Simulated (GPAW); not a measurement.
# SnSe (Pnma): G0W0 with GPAW, start to end

Aim: the G0W0 gap of SnSe (Pnma) on PBE, step by step.

Method: PBE and many-body steps on it, plane waves, in GPAW 26.7.0.

Most raw output is cut from this account.

The database entry behind the starting cell differs from later determinations by our own check (an axis about 0.9 % long against later determinations), so it need not match the best structure at ambient conditions.

## (1) The structure

The structure is orthorhombic, space group Pnma (No. 62). Conventional cell: a = 11.420 Å, b = 4.190 Å, c = 4.460 Å, α = 90.00°, β = 90.00°, γ = 90.00°. Nearest to Sn lie 5 Se at 2.69 to 3.32 Å. Nearest to Se lie 5 Sn at 2.69 to 3.32 Å. Farther neighbours and most contacts between anions are not listed.

The cell and positions come from the Crystallography Open Database and are kept as given unless a step says otherwise.

## (2) Ground state

This step: GPAW 26.7.0; DFT, PBE, plane waves, PAW.

The ground-state density comes first.

File run.py:

```python
import json
import numpy as np
from gpaw.mpi import world
from ase import Atoms
from gpaw import GPAW, PW, FermiDirac

atoms = Atoms(['Sn', 'Sn', 'Sn', 'Sn', 'Se', 'Se', 'Se', 'Se'],
    cell=[[11.4200000000, 0.0000000000, 0.0000000000],
      [0.0000000000, 4.1900000000, 0.0000000000],
      [0.0000000000, 0.0000000000, 4.4600000000]],
    scaled_positions=[[0.1230000000, 0.2500000000, 0.0910000000],
      [0.3770000000, 0.7500000000, 0.5910000000],
      [0.6230000000, 0.2500000000, 0.4090000000],
      [0.8770000000, 0.7500000000, 0.9090000000],
      [0.3570000000, 0.2500000000, 0.0160000000],
      [0.1430000000, 0.7500000000, 0.5160000000],
      [0.8570000000, 0.2500000000, 0.4840000000],
      [0.6430000000, 0.7500000000, 0.9840000000]],
    pbc=(True, True, True))
calc = GPAW(mode=PW(450),
    xc='PBE',
    kpts={'size': (2, 6, 6), 'gamma': True},
    occupations=FermiDirac(0.001),
    nbands=-10,
    convergence={'density': 1e-6, 'bands': -3},
    maxiter=100,
    txt='gs.txt')
atoms.calc = calc
res = {'energy': atoms.get_potential_energy(), 'forces': atoms.get_forces(), 'stress': atoms.get_stress()}
kpts = calc.get_ibz_k_points()
res['kpts'] = kpts
res['eigenvalues'] = [calc.get_eigenvalues(kpt=k) for k in range(len(kpts))]
res['n_electrons'] = calc.get_number_of_electrons()
calc.write('gs.gpw')

if world.rank == 0:
    with open('result.json', 'w') as f:
        json.dump(res, f, default=lambda x: x.tolist())
```

On the command line:

```
> mpirun -n 8 gpaw python run.py
```

Elapsed: 2.1 min, on 8 MPI ranks of Arm Neoverse V1, shared host; peak memory 1.8 GiB.

This step gave:

```yaml
total_energy: -33.36 eV
gap: 0.5330 eV
k_of_the_valence_top: 0, 0, 0.3333
k_of_the_conduction_bottom: 0, 0.3333, 0
least_direct_gap: 0.7003 eV
pressure: 1.355 GPa
```

The gap is indirect, with the least direct gap 0.17 eV higher.

## (3) Bands along the symmetry lines

Levels along a band path, at the cheap level, show where the edges lie and whether the meshes to come will hold them.

File run.py:

```python
import json
import numpy as np
from gpaw.mpi import world
from gpaw import GPAW

path = [[0.000000, 0.000000, 0.000000],
    [0.062500, 0.000000, 0.000000],
    [0.125000, 0.000000, 0.000000],
    [0.187500, 0.000000, 0.000000],
    [0.250000, 0.000000, 0.000000],
    [0.312500, 0.000000, 0.000000],
    [0.375000, 0.000000, 0.000000],
    [0.437500, 0.000000, 0.000000],
    [0.500000, 0.000000, 0.000000],
    [0.500000, 0.062500, 0.000000],
    [0.500000, 0.125000, 0.000000],
    [0.500000, 0.187500, 0.000000],
    [0.500000, 0.250000, 0.000000],
    [0.500000, 0.312500, 0.000000],
    [0.500000, 0.375000, 0.000000],
    [0.500000, 0.437500, 0.000000],
    [0.500000, 0.500000, 0.000000],
    [0.437500, 0.500000, 0.000000],
    [0.375000, 0.500000, 0.000000],
    [0.312500, 0.500000, 0.000000],
    [0.250000, 0.500000, 0.000000],
    [0.187500, 0.500000, 0.000000],
    [0.125000, 0.500000, 0.000000],
    [0.062500, 0.500000, 0.000000],
    [0.000000, 0.500000, 0.000000],
    [0.000000, 0.437500, 0.000000],
    [0.000000, 0.375000, 0.000000],
    [0.000000, 0.312500, 0.000000],
    [0.000000, 0.250000, 0.000000],
    [0.000000, 0.187500, 0.000000],
    [0.000000, 0.125000, 0.000000],
    [0.000000, 0.062500, 0.000000],
    [0.000000, 0.000000, 0.000000],
    [0.000000, 0.000000, 0.062500],
    [0.000000, 0.000000, 0.125000],
    [0.000000, 0.000000, 0.187500],
    [0.000000, 0.000000, 0.250000],
    [0.000000, 0.000000, 0.312500],
    [0.000000, 0.000000, 0.375000],
    [0.000000, 0.000000, 0.437500],
    [0.000000, 0.000000, 0.500000],
    [0.062500, 0.000000, 0.500000],
    [0.125000, 0.000000, 0.500000],
    [0.187500, 0.000000, 0.500000],
    [0.250000, 0.000000, 0.500000],
    [0.312500, 0.000000, 0.500000],
    [0.375000, 0.000000, 0.500000],
    [0.437500, 0.000000, 0.500000],
    [0.500000, 0.000000, 0.500000],
    [0.500000, 0.062500, 0.500000],
    [0.500000, 0.125000, 0.500000],
    [0.500000, 0.187500, 0.500000],
    [0.500000, 0.250000, 0.500000],
    [0.500000, 0.312500, 0.500000],
    [0.500000, 0.375000, 0.500000],
    [0.500000, 0.437500, 0.500000],
    [0.500000, 0.500000, 0.500000],
    [0.437500, 0.500000, 0.500000],
    [0.375000, 0.500000, 0.500000],
    [0.312500, 0.500000, 0.500000],
    [0.250000, 0.500000, 0.500000],
    [0.187500, 0.500000, 0.500000],
    [0.125000, 0.500000, 0.500000],
    [0.062500, 0.500000, 0.500000],
    [0.000000, 0.500000, 0.500000],
    [0.000000, 0.437500, 0.500000],
    [0.000000, 0.375000, 0.500000],
    [0.000000, 0.312500, 0.500000],
    [0.000000, 0.250000, 0.500000],
    [0.000000, 0.187500, 0.500000],
    [0.000000, 0.125000, 0.500000],
    [0.000000, 0.062500, 0.500000],
    [0.000000, 0.000000, 0.500000],
    [0.500000, 0.000000, 0.000000],
    [0.500000, 0.000000, 0.062500],
    [0.500000, 0.000000, 0.125000],
    [0.500000, 0.000000, 0.187500],
    [0.500000, 0.000000, 0.250000],
    [0.500000, 0.000000, 0.312500],
    [0.500000, 0.000000, 0.375000],
    [0.500000, 0.000000, 0.437500],
    [0.500000, 0.000000, 0.500000],
    [0.000000, 0.500000, 0.000000],
    [0.000000, 0.500000, 0.062500],
    [0.000000, 0.500000, 0.125000],
    [0.000000, 0.500000, 0.187500],
    [0.000000, 0.500000, 0.250000],
    [0.000000, 0.500000, 0.312500],
    [0.000000, 0.500000, 0.375000],
    [0.000000, 0.500000, 0.437500],
    [0.000000, 0.500000, 0.500000],
    [0.500000, 0.500000, 0.000000],
    [0.500000, 0.500000, 0.062500],
    [0.500000, 0.500000, 0.125000],
    [0.500000, 0.500000, 0.187500],
    [0.500000, 0.500000, 0.250000],
    [0.500000, 0.500000, 0.312500],
    [0.500000, 0.500000, 0.375000],
    [0.500000, 0.500000, 0.437500],
    [0.500000, 0.500000, 0.500000]]
calc = GPAW('gs.gpw').fixed_density(kpts=path,
    symmetry='off',
    nbands=50,
    convergence={'bands': 46},
    txt='bands.txt')
res = {}
kpts = calc.get_ibz_k_points()
res['kpts'] = kpts
res['eigenvalues'] = [calc.get_eigenvalues(kpt=k) for k in range(len(kpts))]
res['n_electrons'] = calc.get_number_of_electrons()

if world.rank == 0:
    with open('result.json', 'w') as f:
        json.dump(res, f, default=lambda x: x.tolist())
```

On the command line:

```
> mpirun -n 8 gpaw python run.py
```

The job ended after 2.8 min (8 MPI ranks; peak memory 2.3 GiB).

This step gave:

| Property | Result |
| --- | --- |
| gap | 0.5865 eV |
| k of the valence top | 0, 0, 0.3125 |
| k of the conduction bottom | 0, 0.3125, 0 |
| least direct gap | 0.6562 eV |

The gap is 0.586 eV, +0.053 eV from the run before at this level.

The electronic bands at the labelled points (eV, zero at the top of the highest filled band):

```csv
point,band 37,band 38,band 39,band 40,band 41,band 42,band 43,band 44
Γ,-1.52,-1.16,-0.74,-0.52,0.82,2.98,3.07,3.10
halfway,-1.74,-1.60,-0.69,-0.54,1.61,2.77,2.88,3.28
X,-1.81,-1.81,-0.60,-0.60,2.67,2.67,2.86,2.86
halfway,-1.54,-1.54,-0.47,-0.47,1.61,1.61,2.42,2.42
S,-0.97,-0.97,-0.97,-0.97,1.43,1.43,1.43,1.43
halfway,-1.05,-1.05,-0.81,-0.81,1.11,1.11,1.54,1.54
Y,-0.99,-0.99,-0.71,-0.71,0.94,0.94,1.43,1.43
halfway,-1.40,-0.81,-0.75,-0.27,1.03,1.24,2.27,2.47
Γ,-1.52,-1.16,-0.74,-0.52,0.82,2.98,3.07,3.10
halfway,-1.19,-1.05,-0.60,-0.26,1.14,1.45,2.12,2.15
Z,-0.74,-0.74,-0.27,-0.27,1.29,1.29,1.61,1.61
halfway,-0.61,-0.61,-0.24,-0.24,1.21,1.21,1.65,1.65
U,-0.51,-0.51,-0.25,-0.25,1.28,1.28,1.63,1.63
halfway,-1.72,-1.72,-1.10,-1.10,2.49,2.49,3.07,3.07
R,-1.50,-1.50,-1.50,-1.50,2.65,2.65,2.65,2.65
halfway,-1.92,-1.92,-1.40,-1.40,2.71,2.71,2.95,2.95
T,-2.21,-2.21,-1.48,-1.48,2.89,2.89,3.14,3.14
halfway,-1.46,-1.46,-0.91,-0.91,1.62,1.62,2.98,2.98
Z,-0.74,-0.74,-0.27,-0.27,1.29,1.29,1.61,1.61
jump to X,-1.81,-1.81,-0.60,-0.60,2.67,2.67,2.86,2.86
halfway,-1.22,-1.22,-0.61,-0.61,1.97,1.97,2.47,2.47
U,-0.51,-0.51,-0.25,-0.25,1.28,1.28,1.63,1.63
jump to Y,-0.99,-0.99,-0.71,-0.71,0.94,0.94,1.43,1.43
halfway,-1.97,-1.97,-0.92,-0.92,1.44,1.44,2.86,2.86
T,-2.21,-2.21,-1.48,-1.48,2.89,2.89,3.14,3.14
jump to S,-0.97,-0.97,-0.97,-0.97,1.43,1.43,1.43,1.43
```

## (4) Empty states on the mesh, 2×4×4 mesh, 263 bands

The sums over transitions need many empty states on a uniform mesh; this step solves for them.

File run.py:

```python
import json
import numpy as np
from gpaw.mpi import world
from gpaw import GPAW

calc = GPAW('gs.gpw').fixed_density(kpts={'size': (2, 4, 4), 'gamma': True},
    nbands=306,
    convergence={'bands': 263},
    update_fermi_level=True,
    txt='nscf.txt')
calc.write('full.gpw', mode='all')
res = {}
kpts = calc.get_ibz_k_points()
res['kpts'] = kpts
res['eigenvalues'] = [calc.get_eigenvalues(kpt=k) for k in range(len(kpts))]
res['n_electrons'] = calc.get_number_of_electrons()

if world.rank == 0:
    with open('result.json', 'w') as f:
        json.dump(res, f, default=lambda x: x.tolist())
```

On the command line:

```
> mpirun -n 8 gpaw python run.py
```

It took 8.8 min on 8 MPI ranks; peak memory 2.2 GiB.

Numbers from this step:

```yaml
gap: 1.068 eV
k_of_the_valence_top: 0.5, 0, 0.5
k_of_the_conduction_bottom: 0, 0, 0
least_direct_gap: 1.300 eV
k_points_computed: 20
lowest_point_of_the_top_converged_band_above_the_valence_top: 51.2384 eV
```

On this mesh the gap is 1.068 eV. The earlier step found 0.533 eV, so this mesh misses an edge.

## (5) Screening and self-energy, 2×4×4 mesh, 253 bands, screening to 65 eV

G0W0 replaces the xc potential by the self-energy, built once from these orbitals. Only a window of levels is corrected, while the sums run over the empty bands that the input names.

This step: G0W0 on PBE, plane waves, PAW.

File run.py:

```python
import json
import numpy as np
from gpaw.mpi import world
from gpaw.response.g0w0 import G0W0

gw = G0W0('full.gpw',
    filename='gw',
    kpts=[0, 4, 12],
    bands=(38, 42),
    ecut=65,
    nbands=253,
    integrate_gamma='WS',
    ppa=True)
gw.calculate()
res = {mode: {k: v for k, v in r.items() if k != 'sigma_eskwn'}
       for mode, r in gw.all_results.items()}

if world.rank == 0:
    with open('result.json', 'w') as f:
        json.dump(res, f, default=lambda x: x.tolist())
```

On the command line:

```
> mpirun -n 8 gpaw python run.py
```

Run time: 9.5 min. Hardware: 8 MPI ranks; peak memory 4.1 GiB; 66 min of CPU time.

Numbers from this step:

| Property | Result |
| --- | --- |
| G0W0 gap on the points computed | 1.169 eV |
| least direct G0W0 gap on the computed points | 1.391 eV |
| Z at the valence top | 0.7872 |
| Z at the conduction bottom | 0.7969 |
| starting gap on the mesh | 1.068 eV |
| k of the valence top | 0.5, 0, 0.5 |
| k of the conduction bottom | 0, 0, 0 |

The gap on the mesh goes from 1.07 eV to 1.17 eV, a correction of +0.10 eV. The start differs from the 0.53 eV found before because the two sample other k points.

Limits: finite bands, cutoff and mesh; no spin-orbit coupling; coarse k mesh. v1 is the top filled band, c1 the lowest empty one. The levels before and after the correction (eV, zero at the valence-band top of each column):

```csv
,conduction bottom,valence top
Kohn-Sham,1.07,0.00
G0W0,1.17,0.00
```

```csv
,level,energy (eV)
Kohn-Sham,Γ v2,-0.492
Kohn-Sham,Γ v1,-0.276
Kohn-Sham,Γ c1,1.068
Kohn-Sham,Γ c2,3.233
Kohn-Sham,(0.5 0 0.5) v2-v1,0.000
Kohn-Sham,(0.5 0 0.5) c1-c2,1.531
G0W0,Γ v2,-0.676
G0W0,Γ v1,-0.415
G0W0,Γ c1,1.169
G0W0,Γ c2,3.481
G0W0,(0.5 0 0.5) v2-v1,0.000
G0W0,(0.5 0 0.5) c1-c2,1.655
```

## (6) Where the time went

Times are wall times on 8 MPI ranks of Arm Neoverse V1, shared host, good to a factor of about two.

```csv
step,time,share,memory (GiB)
ground state,2.1 min,9 %,1.8
bands along the symmetry lines,2.8 min,12 %,2.3
empty states on the mesh,8.8 min,38 %,2.2
screening and self-energy,9.5 min,41 %,4.1
```

## (7) What came out

| Item | Value |
| --- | --- |
| PBE gap | 0.53 eV, indirect |
| G0W0 gap on the mesh | 1.17 eV |
| G0W0 gap over the zone (rigid shift) | 0.63 eV |
| GW settings | 2×4×4 mesh, 253 bands, screening to 65 eV, Godby-Needs plasmon pole |
| known limits | not at the basis limit; no spin-orbit coupling; coarse k mesh |

G0W0 moves the gap on the mesh from 1.07 eV to 1.17 eV (+0.10 eV), with Z of 0.79 and 0.80 at the edges. The mesh misses the band edges by 0.54 eV in all; a rigid shift gives 0.63 eV for the zone. Only 3 of the mesh's irreducible points were corrected, so a valley elsewhere could overtake. Bands and cutoff are finite, so the gap is not at the basis limit. The miss can reach some tenths of an eV and take either sign; the mesh is an error of its own. These stock PAW sets were not made for GW; the filled d or f shell of Se lies in the frozen core, which bears on start and correction. In the G0W0 run levels were corrected at 3 k points alone, so a gap called «on the mesh» is the least over those, and an edge elsewhere would be missed. A denser mesh or path gives a starting gap of 0.53 eV: the GW mesh misses a band edge, so its gaps are not the fundamental one. The 2×4×4 mesh is coarse for this cell, which bears on the long-range parts of exchange and screening. The many-body steps are scalar-relativistic: spin-orbit coupling is not in them.

[Paths, hosts, dates, memory and timing lines, banners, echoed tables and standing remarks are left out of the program output.]

[Logs are printed without paths, hosts, clocks, repeated set-up lines and the standing remarks that a program may print on its own settings, such as how far it seeks lower states.]

[Runs of the session that timed out or met a known fault of the program may be left out.]

[Hosts, paths, dates, database ids (printed as entryN), source tags and the programs' standing remarks are cut or masked in the printed files.]
